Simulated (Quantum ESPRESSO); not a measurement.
**Tuning a hybrid functional on LiF (Griceite)**

How does the gap of LiF (Griceite) depend on the share of exact exchange in a hybrid functional?

Calculated with Quantum ESPRESSO 7.5; DFT PBE, scalar-relativistic, plane waves, PseudoDojo norm-conserving pseudopotentials, table sr-pbe-0.4.1-standard, in the first sound run; inputs show where later runs differ.

This is a report of a sequence of runs, with most program output left out.

**1. Starting point**

It takes space group Fm-3m (No. 225, cubic). Conventional cell: a = 4.028 Å, b = 4.028 Å, c = 4.028 Å, α = 90.00°, β = 90.00°, γ = 90.00°. Li has 6 F at 2.01 Å nearest. Nearest to F lie 6 Li at 2.01 Å. Farther neighbours and most contacts between anions are not listed.

**2. Ground state**

The semilocal ground state, on a finer mesh, as the point of departure.

File scf.in:

```
&control
   calculation = 'scf'
   prefix = 'x'
   outdir = './tmp'
   pseudo_dir = './pseudo'
   tprnfor = .true.
   tstress = .true.
/
&system
   ibrav = 0
   nat = 2
   ntyp = 2
   ecutwfc = 84.0
   occupations = 'fixed'
   nbnd = 7
/
&electrons
   conv_thr = 1.0d-12
   mixing_beta = 0.7
   electron_maxstep = 100
/
ATOMIC_SPECIES
 Li      6.9400  Li.upf
 F      18.9984  F.upf
CELL_PARAMETERS angstrom
     0.000000000    2.014000000    2.014000000
     2.014000000    0.000000000    2.014000000
     2.014000000    2.014000000    0.000000000
ATOMIC_POSITIONS crystal
 Li     0.000000000   0.000000000   0.000000000
 F      0.500000000   0.500000000   0.500000000
K_POINTS automatic
 10 10 10 0 0 0
```

On the command line:

```console
OMP_NUM_THREADS=1 mpirun -n 4 pw.x -nk 4 -in scf.in > scf.out
```

The job ended after 2.2 s (4 MPI ranks of Arm Neoverse V2, shared host; peak memory 0.08 GiB).

Numbers from this step:

| Property | Result |
| --- | --- |
| free energy | -870.5240 eV |
| energy per atom | -435.2620 eV |
| volume per atom | 8.169 Å³ |
| pressure | 1.740 GPa |
| gap on the ground-state mesh | 9.115 eV |

At this level the gap is 9.11 eV on the k-mesh of the self-consistent run, which can miss the band edges.

**3. Hybrid run, α = 0.01**

A share α of the semilocal exchange (in the screened form, of its short-range part) is replaced by exact exchange; cell, mesh and files are the same in all hybrid runs, which are listed by α.

This step: DFT PBE0-type hybrid, scalar-relativistic, plane waves, PseudoDojo norm-conserving pseudopotentials, table sr-pbe-0.4.1-standard (Quantum ESPRESSO 7.5).

scf.in: that of step 2 with these lines changed.

```diff
@@ -5,4 +5,4 @@
    pseudo_dir = './pseudo'
-   tprnfor = .true.
-   tstress = .true.
+   tprnfor = .false.
+   tstress = .false.
 /
@@ -13,7 +13,13 @@
    ecutwfc = 84.0
+   input_dft = 'pbe0'
    occupations = 'fixed'
    nbnd = 7
+   nqx1 = 4
+   nqx2 = 4
+   nqx3 = 4
+   ecutfock = 126
+   exx_fraction = 0.01
 /
 &electrons
-   conv_thr = 1.0d-12
+   conv_thr = 1.0d-08
    mixing_beta = 0.7
@@ -32,2 +38,2 @@
 K_POINTS automatic
- 10 10 10 0 0 0
+ 4 4 4 0 0 0
```

Elapsed: 3.1 s, on 4 MPI ranks; peak memory 0.11 GiB; 12 s of CPU time.

This step gave:

```
free energy                 : -870.3008 eV
energy per atom             : -435.1504 eV
gap on the mesh of this run : 9.234 eV
```

At α = 0.01 the gap is 9.234 eV.

**4. Hybrid run, α = 0.05**

Against step 3, at the same geometry, the exact exchange changes.

scf.in: that of step 3 with these lines changed.

```diff
@@ -20,3 +20,3 @@
    ecutfock = 126
-   exx_fraction = 0.01
+   exx_fraction = 0.05
 /
```

Wall time 3 s (4 MPI ranks); peak memory 0.1 GiB; 12 s of CPU time.

At α = 0.05 the gap is 9.721 eV, +487 meV from α = 0.01.

**5. Hybrid run, α = 0.1**

Against step 4, at the same geometry, the exact exchange changes.

scf.in: that of step 4 with these lines changed.

```diff
@@ -20,3 +20,3 @@
    ecutfock = 126
-   exx_fraction = 0.05
+   exx_fraction = 0.1
 /
```

Wall time 3.7 s (4 MPI ranks); peak memory 0.11 GiB; 15 s of CPU time.

At α = 0.1 the gap is 10.332 eV, +610 meV from α = 0.05.

**6. Hybrid run, α = 0.15**

The geometry of step 5 again, with the exact exchange changed.

scf.in: that of step 5 with these lines changed.

```diff
@@ -20,3 +20,3 @@
    ecutfock = 126
-   exx_fraction = 0.1
+   exx_fraction = 0.15
 /
```

Run time: 3.7 s. Hardware: 4 MPI ranks; peak memory 0.1 GiB; 15 s of CPU time.

At α = 0.15 the gap is 10.946 eV, +614 meV from α = 0.1.

**7. Hybrid run, α = 0.2**

Against step 6, at the same geometry, the exact exchange changes.

scf.in: that of step 6 with these lines changed.

```diff
@@ -20,3 +20,3 @@
    ecutfock = 126
-   exx_fraction = 0.15
+   exx_fraction = 0.2
 /
```

The job ended after 3.7 s (4 MPI ranks; peak memory 0.1 GiB).

At α = 0.2 the gap is 11.562 eV, +616 meV from α = 0.15.

**8. Hybrid run, α = 0.25**

The geometry of step 7 again, with the exact exchange changed.

scf.in: that of step 7 with these lines changed.

```diff
@@ -20,3 +20,3 @@
    ecutfock = 126
-   exx_fraction = 0.2
+   exx_fraction = 0.25
 /
```

Wall time 4.4 s (4 MPI ranks); peak memory 0.1 GiB; 17 s of CPU time.

At α = 0.25 the gap is 12.181 eV, +619 meV from α = 0.2.

**9. Hybrid run, α = 0.3**

The geometry of step 8 again, with the exact exchange changed.

scf.in: that of step 8 with these lines changed.

```diff
@@ -20,3 +20,3 @@
    ecutfock = 126
-   exx_fraction = 0.25
+   exx_fraction = 0.3
 /
```

The job ended after 4.5 s (4 MPI ranks; peak memory 0.11 GiB; 18 s of CPU time).

At α = 0.3 the gap is 12.802 eV, +622 meV from α = 0.25.

**10. Hybrid run, α = 0.35**

The geometry of step 9 again, with the exact exchange changed.

scf.in: that of step 9 with these lines changed.

```diff
@@ -20,3 +20,3 @@
    ecutfock = 126
-   exx_fraction = 0.3
+   exx_fraction = 0.35
 /
```

Elapsed: 4.5 s, on 4 MPI ranks; peak memory 0.11 GiB; 18 s of CPU time.

At α = 0.35 the gap is 13.425 eV, +623 meV from α = 0.3.

**11. Hybrid run, α = 0.4**

The geometry of step 10 again, with the exact exchange changed.

scf.in: that of step 10 with these lines changed.

```diff
@@ -20,3 +20,3 @@
    ecutfock = 126
-   exx_fraction = 0.35
+   exx_fraction = 0.4
 /
```

Run time: 4.4 s. Hardware: 4 MPI ranks; peak memory 0.11 GiB.

At α = 0.4 the gap is 14.051 eV, +626 meV from α = 0.35.

**12. Hybrid run, α = 0.45**

The geometry of step 11 again, with the exact exchange changed.

scf.in: that of step 11 with these lines changed.

```diff
@@ -20,3 +20,3 @@
    ecutfock = 126
-   exx_fraction = 0.4
+   exx_fraction = 0.45
 /
```

Elapsed: 5.2 s, on 4 MPI ranks; peak memory 0.11 GiB.

At α = 0.45 the gap is 14.679 eV, +628 meV from α = 0.4.

**13. Results**

* α = 0.01: gap 9.234 eV
* α = 0.05: gap 9.721 eV
* α = 0.1: gap 10.332 eV
* α = 0.15: gap 10.946 eV
* α = 0.2: gap 11.562 eV
* α = 0.25: gap 12.181 eV
* α = 0.3: gap 12.802 eV
* α = 0.35: gap 13.425 eV
* α = 0.4: gap 14.051 eV
* α = 0.45: gap 14.679 eV

The gap grows almost linearly with the share α of exact exchange: E_g = 9.10 eV + 12.37 eV · α, with a largest miss of 14 meV. The exchange is unscreened, so its long-range part is mixed in too and converges slowly with the mesh. The gap is read on the 4×4×4 mesh, with exchange summed on 4×4×4 points; an extremum off the mesh would lower it, and a coarse exchange sum shifts gap and slope. Total energies of these runs are not comparable with the semilocal one. The pseudopotentials and their core corrections were made with PBE.

[Launcher and loader lines and one remark on files are left out of these logs.]

[Logs are printed without paths, hosts, clocks, repeated set-up lines and the standing remarks that a program may print on its own settings, such as how far it seeks lower states.]

[Hosts, paths, dates, database ids (printed as entryN), source tags and the programs' standing remarks are cut or masked in the printed files.]
